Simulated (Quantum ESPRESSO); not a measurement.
# NaI (Fm-3m): potentials for phonons

Wanted: the same phonon run on NaI (Fm-3m) at several levels.

Calculated with Quantum ESPRESSO 7.5; DFT LDA, scalar-relativistic, plane waves, PseudoDojo norm-conserving pseudopotentials.

## 1. Starting point

Symmetry: Fm-3m, No. 225, cubic system. Conventional cell: a = 6.473 Å, b = 6.473 Å, c = 6.473 Å, α = 90.00°, β = 90.00°, γ = 90.00°. Na has 6 I at 3.24 Å nearest. I has 6 Na at 3.24 Å nearest. Farther neighbours and most contacts between anions are not listed.

## 2. A probe with smearing

Before anything dear is run, a loose run with smearing shows whether this is a metal and how far the cell is from rest.

File probe.in:

```
&CONTROL
  calculation = 'scf'
  prefix      = 'x'
  outdir      = './tmp'
  pseudo_dir  = './pseudo'
  tprnfor     = .true.
  tstress     = .true.
  verbosity   = 'high'
/
&SYSTEM
  ibrav       = 0
  nat         = 2
  ntyp        = 2
  ecutwfc     = 88.0
  occupations = 'smearing'
  smearing    = 'gaussian'
  degauss     = 0.01
/
&ELECTRONS
  conv_thr         = 1.0d-07
  mixing_beta      = 0.7
  electron_maxstep = 100
/
ATOMIC_SPECIES
 Na     22.9898  Na.upf
 I     126.9045  I.upf
CELL_PARAMETERS angstrom
     0.000000000    3.236400000    3.236400000
     3.236400000    0.000000000    3.236400000
     3.236400000    3.236400000    0.000000000
ATOMIC_POSITIONS crystal
 Na     0.000000000   0.000000000   0.000000000
 I      0.500000000   0.500000000   0.500000000
K_POINTS automatic
 6 6 6 0 0 0
```

Launch:

```console
OMP_NUM_THREADS=1 mpirun -n 4 pw.x -nk 4 -in probe.in > probe.out
```

The program printed:

```text
[banners, grids, parts of the stress and lines that vanish by symmetry left out]
Program PWSCF v.7.5
     Message from routine setup:
     using ibrav=0 with symmetry is DISCOURAGED, use correct ibrav instead
[...]
kinetic-energy cutoff     =      88.0000  Ry
     charge density cutoff     =     352.0000  Ry
     scf convergence threshold =      1.0E-07
[...]
Exchange-correlation= SLA  PW   NOGX NOGC
                           (   1   4   0   0   0   0   0)
[...]
48 Sym. Ops., with inversion, found
[...]
(     0          1          0      )
                  (     0          0          1      )
[...]
( -0.0000000  1.0000000  0.0000000 )
                  ( -0.0000000  0.0000000  1.0000000 )
[...]
(     1          0         -1      )
                  (     0          0         -1      )
[...]
(  0.0000000 -1.0000000 -0.0000000 )
[...]
(    -1          1          0      )
                  (     0          1         -1      )
[...]
( -1.0000000  0.0000000 -0.0000000 )
                  ( -0.0000000  1.0000000 -0.0000000 )
[...]
number of k points=    16  Gaussian smearing, width (Ry)=  0.0100
[...]
End of self-consistent calculation
[...]
the Fermi energy is     4.0231 ev
!    total energy              =    -117.44288913 Ry
[...]
convergence has been achieved in   5 iterations
[...]
atom    1 type  1   force =     0.00000000    0.00000000    0.00000000
     atom    2 type  2   force =     0.00000000    0.00000000   -0.00000000
[...]
Total force =     0.000000     Total SCF correction =     0.000000
[...]
total   stress  (Ry/bohr**3)                   (kbar)     P=      -16.29
[...]
XML data file, charge density, pseudopotentials, collected wavefunctions

   JOB DONE.
```

Elapsed: 9.2 s, on 4 MPI ranks of Intel Xeon at 2.70GHz, shared host; 34 s of CPU time.

This step gave:

```yaml
volume_per_atom: 33.90 Å³
pressure: -1.629 GPa
gap_on_the_k_mesh: 3.329 eV
```

A gap of 3.3 eV opens on this mesh, so the crystal is taken as an insulator; the start stands at -1.6 GPa.

## 3. Relaxation

The relaxation runs at a cutoff a fifth above that of the response, since stress converges more slowly with the basis than frequencies do. Forces and stress are brought to rest with tight thresholds.

File relax.in:

```
&CONTROL
  calculation   = 'vc-relax'
  prefix        = 'x'
  outdir        = './tmp'
  pseudo_dir    = './pseudo'
  tprnfor       = .true.
  tstress       = .true.
  forc_conv_thr = 2.0d-05
  etot_conv_thr = 1.0d-07
  nstep         = 40
/
&SYSTEM
  ibrav       = 0
  nat         = 2
  ntyp        = 2
  ecutwfc     = 106
  occupations = 'fixed'
  nbnd        = 10
/
&ELECTRONS
  conv_thr         = 1.0d-11
  mixing_beta      = 0.7
  electron_maxstep = 100
/
&IONS
/
&CELL
  press_conv_thr = 0.2
/
ATOMIC_SPECIES
 Na     22.9898  Na.upf
 I     126.9045  I.upf
CELL_PARAMETERS angstrom
     0.000000000    3.236400000    3.236400000
     3.236400000    0.000000000    3.236400000
     3.236400000    3.236400000    0.000000000
ATOMIC_POSITIONS crystal
 Na     0.000000000   0.000000000   0.000000000
 I      0.500000000   0.500000000   0.500000000
K_POINTS automatic
 6 6 6 0 0 0
```

Launch:

```console
OMP_NUM_THREADS=1 mpirun -n 4 pw.x -nk 4 -in relax.in > relax.out
```

The program printed:

```text
[banners, grids, parts of the stress and lines that vanish by symmetry left out]
[banner, memory and clock lines left out]
Program PWSCF v.7.5

[...]
kinetic-energy cutoff     =     106.0000  Ry
     charge density cutoff     =     424.0000  Ry
     scf convergence threshold =      1.0E-11
[...]
energy convergence thresh.=      1.0E-07
     force convergence thresh. =      2.0E-05
     press convergence thresh. =      2.0E-01
     Exchange-correlation= SLA  PW   NOGX NOGC
                           (   1   4   0   0   0   0   0)
[...]
48 Sym. Ops., with inversion, found
[...]
number of k points=    16
[...]
End of self-consistent calculation
[...]
highest occupied, lowest unoccupied level (ev):     1.5407    4.8700
!    total energy              =    -117.44292294 Ry
[...]
convergence has been achieved in  10 iterations
[...]
atom    1 type  1   force =     0.00000000   -0.00000000    0.00000000
     atom    2 type  2   force =    -0.00000000    0.00000000   -0.00000000
     Total force =     0.000000     Total SCF correction =     0.000000
[...]
total   stress  (Ry/bohr**3)                   (kbar)     P=      -16.13
[...]
number of bfgs steps    =   0
[...]
CELL_PARAMETERS (angstrom)
[...]
ATOMIC_POSITIONS (crystal)
Na              -0.0000000000        0.0000000000       -0.0000000000
I                0.5000000000        0.5000000000        0.5000000000
[...]
New effective cutoffs (rho, wfc):  425.57  106.56
[...]
End of self-consistent calculation
[...]
highest occupied, lowest unoccupied level (ev):     1.6061    4.9568
!    total energy              =    -117.44332114 Ry
[...]
convergence has been achieved in   7 iterations
[...]
atom    1 type  1   force =     0.00000000    0.00000000    0.00000000
     atom    2 type  2   force =     0.00000000    0.00000000    0.00000000
     Total force =     0.000000     Total SCF correction =     0.000000
[...]
total   stress  (Ry/bohr**3)                   (kbar)     P=      -15.08
[...]
number of bfgs steps    =   1
[...]
WARNING: bfgs curvature condition failed, Theta= 0.860
[...]
CELL_PARAMETERS (angstrom)
[...]
ATOMIC_POSITIONS (crystal)
Na              -0.0000000000        0.0000000000       -0.0000000000
I                0.5000000000        0.5000000000        0.5000000000
[...]
New effective cutoffs (rho, wfc):  429.10  107.45
[...]
End of self-consistent calculation
[...]
highest occupied, lowest unoccupied level (ev):     1.7058    5.0894
!    total energy              =    -117.44386284 Ry
[...]
convergence has been achieved in   8 iterations
[...]
atom    1 type  1   force =     0.00000000    0.00000000    0.00000000
     atom    2 type  2   force =     0.00000000    0.00000000    0.00000000
     Total force =     0.000000     Total SCF correction =     0.000000
[...]
total   stress  (Ry/bohr**3)                   (kbar)     P=      -13.41
[...]
number of bfgs steps    =   2
[...]
CELL_PARAMETERS (angstrom)
[...]
ATOMIC_POSITIONS (crystal)
[...]
New effective cutoffs (rho, wfc):  434.48  108.79
[...]
End of self-consistent calculation
[...]
convergence has been achieved in   8 iterations
[...]
atom    1 type  1   force =     0.00000000   -0.00000000   -0.00000000
     atom    2 type  2   force =    -0.00000000   -0.00000000    0.00000000
     Total force =     0.000000     Total SCF correction =     0.000000
[...]
total   stress  (Ry/bohr**3)                   (kbar)     P=       -5.99
[...]
number of bfgs steps    =   4
[...]
CELL_PARAMETERS (angstrom)
[...]
ATOMIC_POSITIONS (crystal)
[...]
New effective cutoffs (rho, wfc):  453.22  113.48
[...]
highest occupied, lowest unoccupied level (ev):     2.4078    6.0304
!    total energy              =    -117.44551477 Ry
[...]
convergence has been achieved in   8 iterations
[...]
atom    1 type  1   force =     0.00000000   -0.00000000   -0.00000000
     atom    2 type  2   force =     0.00000000   -0.00000000   -0.00000000
     Total force =     0.000000     Total SCF correction =     0.000000
[...]
total   stress  (Ry/bohr**3)                   (kbar)     P=        0.80
[...]
number of bfgs steps    =   5
[...]
CELL_PARAMETERS (angstrom)
[...]
ATOMIC_POSITIONS (crystal)
[...]
New effective cutoffs (rho, wfc):  451.98  113.18
[...]
highest occupied, lowest unoccupied level (ev):     2.3710    5.9808
!    total energy              =    -117.44551910 Ry
[...]
convergence has been achieved in   7 iterations
[...]
atom    1 type  1   force =     0.00000000    0.00000000    0.00000000
     atom    2 type  2   force =     0.00000000    0.00000000    0.00000000
     Total force =     0.000000     Total SCF correction =     0.000000
[...]
total   stress  (Ry/bohr**3)                   (kbar)     P=       -0.05
[...]
number of bfgs steps    =   6
[...]
CELL_PARAMETERS (angstrom)
[...]
ATOMIC_POSITIONS (crystal)
[...]
New effective cutoffs (rho, wfc):  452.05  113.19
[...]
End of self-consistent calculation
[...]
highest occupied, lowest unoccupied level (ev):     2.3731    5.9836
!    total energy              =    -117.44551912 Ry
[...]
convergence has been achieved in   4 iterations
[...]
atom    1 type  1   force =     0.00000000   -0.00000000   -0.00000000
     atom    2 type  2   force =    -0.00000000    0.00000000    0.00000000
     Total force =     0.000000     Total SCF correction =     0.000000
[...]
total   stress  (Ry/bohr**3)                   (kbar)     P=       -0.00
[...]
bfgs converged in   8 scf cycles and   7 bfgs steps
[...]
End of BFGS Geometry Optimization
     Final enthalpy           =    -117.4455191171 Ry
     File ./tmp/x.bfgs deleted, as requested
[...]
CELL_PARAMETERS (angstrom)
[...]
ATOMIC_POSITIONS (crystal)
Na              -0.0000000000        0.0000000000        0.0000000000
I                0.5000000000        0.5000000000        0.5000000000
[...]
Final scf calculation at the relaxed structure.
[...]
kinetic-energy cutoff     =     106.0000  Ry
     charge density cutoff     =     424.0000  Ry
     scf convergence threshold =      1.0E-13
[...]
press convergence thresh. =      2.0E-01
     Exchange-correlation= SLA  PW   NOGX NOGC
                           (   1   4   0   0   0   0   0)
[...]
48 Sym. Ops., with inversion, found
[...]
number of k points=    16
[...]
End of self-consistent calculation
[...]
highest occupied, lowest unoccupied level (ev):     2.3731    5.9836
!    total energy              =    -117.44551582 Ry
[...]
convergence has been achieved in  10 iterations
[...]
atom    1 type  1   force =     0.00000000   -0.00000000   -0.00000000
     atom    2 type  2   force =    -0.00000000   -0.00000000   -0.00000000
     Total force =     0.000000     Total SCF correction =     0.000000
[...]
total   stress  (Ry/bohr**3)                   (kbar)     P=        0.01
[...]
XML data file, charge density, pseudopotentials, collected wavefunctions
```

Elapsed: 88 s, on 4 MPI ranks; 5.8 min of CPU time.

Step by step:

```
step  energy less that of the first step (eV)  largest force (eV/Å)  pressure (GPa)  volume (Å³)
   1                                   0.0000                0.0000           -1.61        67.80
   2                                  -0.0054                0.0000           -1.51        67.24
   3                                  -0.0128                0.0000           -1.34        66.41
   4                                  -0.0220                0.0000           -1.07        65.18
   5                                  -0.0316                0.0000           -0.60        63.37
   6                                  -0.0353                0.0000            0.08        61.18
   7                                  -0.0353                0.0000           -0.01        61.43
   8                                  -0.0353                0.0000            0.00        61.42
   9                                  -0.0353                0.0000            0.00        61.42
```

| conventional cell, symmetrised | before | after | change |
| --- | --- | --- | --- |
| a (Å) | 6.473 | 6.263 | -3.2 % |
| b (Å) | 6.473 | 6.263 | -3.2 % |
| c (Å) | 6.473 | 6.263 | -3.2 % |
| volume (Å³/atom) | 33.90 | 30.71 | -9.4 % |

The relaxed structure:

```xyz
2
Lattice="0.0000 3.1315 3.1315 3.1315 0.0000 3.1315 3.1315 3.1315 0.0000" Properties=species:S:1:pos:R:3 pbc="T T T"
Na    0.0000    0.0000    0.0000
I     3.1315    3.1315    3.1315
```

The last row of the table of steps is pw.x's closing run on a basis chosen anew for the final cell, so its energy can jump.

This step gave:

```
volume per atom   : 30.71 Å³
pressure          : 0.001 GPa
gap on the k-mesh : 3.611 eV
```

The volume changes by -9.4 % from the cell with which this run began.

## 4. Self-consistent run for the response

Perturbation theory inherits every error of the wavefunctions, so the threshold is set near the limit of the arithmetic. With a gap, occupations are fixed, which also allows the response to an electric field.

File scf.in:

```
&CONTROL
  calculation = 'scf'
  prefix      = 'x'
  outdir      = './tmp'
  pseudo_dir  = './pseudo'
  tprnfor     = .true.
  tstress     = .true.
/
&SYSTEM
  ibrav       = 0
  nat         = 2
  ntyp        = 2
  ecutwfc     = 88.0
  occupations = 'fixed'
  nbnd        = 10
/
&ELECTRONS
  conv_thr         = 1.0d-12
  mixing_beta      = 0.7
  electron_maxstep = 100
/
ATOMIC_SPECIES
 Na     22.9898  Na.upf
 I     126.9045  I.upf
CELL_PARAMETERS angstrom
     0.000000000    3.131543905    3.131543905
     3.131543905    0.000000000    3.131543905
     3.131543905    3.131543905    0.000000000
ATOMIC_POSITIONS crystal
 Na     0.000000000   0.000000000   0.000000000
 I      0.500000000   0.500000000   0.500000000
K_POINTS automatic
 6 6 6 0 0 0
```

Launch:

```console
OMP_NUM_THREADS=1 mpirun -n 4 pw.x -nk 4 -in scf.in > scf.out
```

The program printed:

```text
[banners, grids, parts of the stress and lines that vanish by symmetry left out]
[banner, memory and clock lines left out]
Program PWSCF v.7.5

[...]
kinetic-energy cutoff     =      88.0000  Ry
     charge density cutoff     =     352.0000  Ry
     scf convergence threshold =      1.0E-12
[...]
Exchange-correlation= SLA  PW   NOGX NOGC
                           (   1   4   0   0   0   0   0)
[...]
48 Sym. Ops., with inversion, found
[...]
number of k points=    16
[...]
End of self-consistent calculation
[...]
highest occupied, lowest unoccupied level (ev):     2.3731    5.9836
!    total energy              =    -117.44548180 Ry
[...]
convergence has been achieved in  10 iterations
[...]
atom    1 type  1   force =     0.00000000    0.00000000    0.00000000
     atom    2 type  2   force =     0.00000000    0.00000000    0.00000000
     Total force =     0.000000     Total SCF correction =     0.000000
[...]
total   stress  (Ry/bohr**3)                   (kbar)     P=       -0.03
[...]
XML data file, charge density, pseudopotentials, collected wavefunctions
```

Run time: 9.5 s. Hardware: 4 MPI ranks; 37 s of CPU time.

Read from the output:

```
pressure : -0.003000 GPa
```

The cell stands at -0.0030 GPa, close enough for phonons.

[end of part 1 of 3]

[Host names and launcher messages were left out of these logs when they were recorded.]

[Logs are printed without paths, hosts, clocks, repeated set-up lines and the standing remarks that a program may print on its own settings, such as how far it seeks lower states.]

[Hosts, paths, dates, database ids (printed as entryN), source tags and the programs' standing remarks are cut or masked in the printed files.]
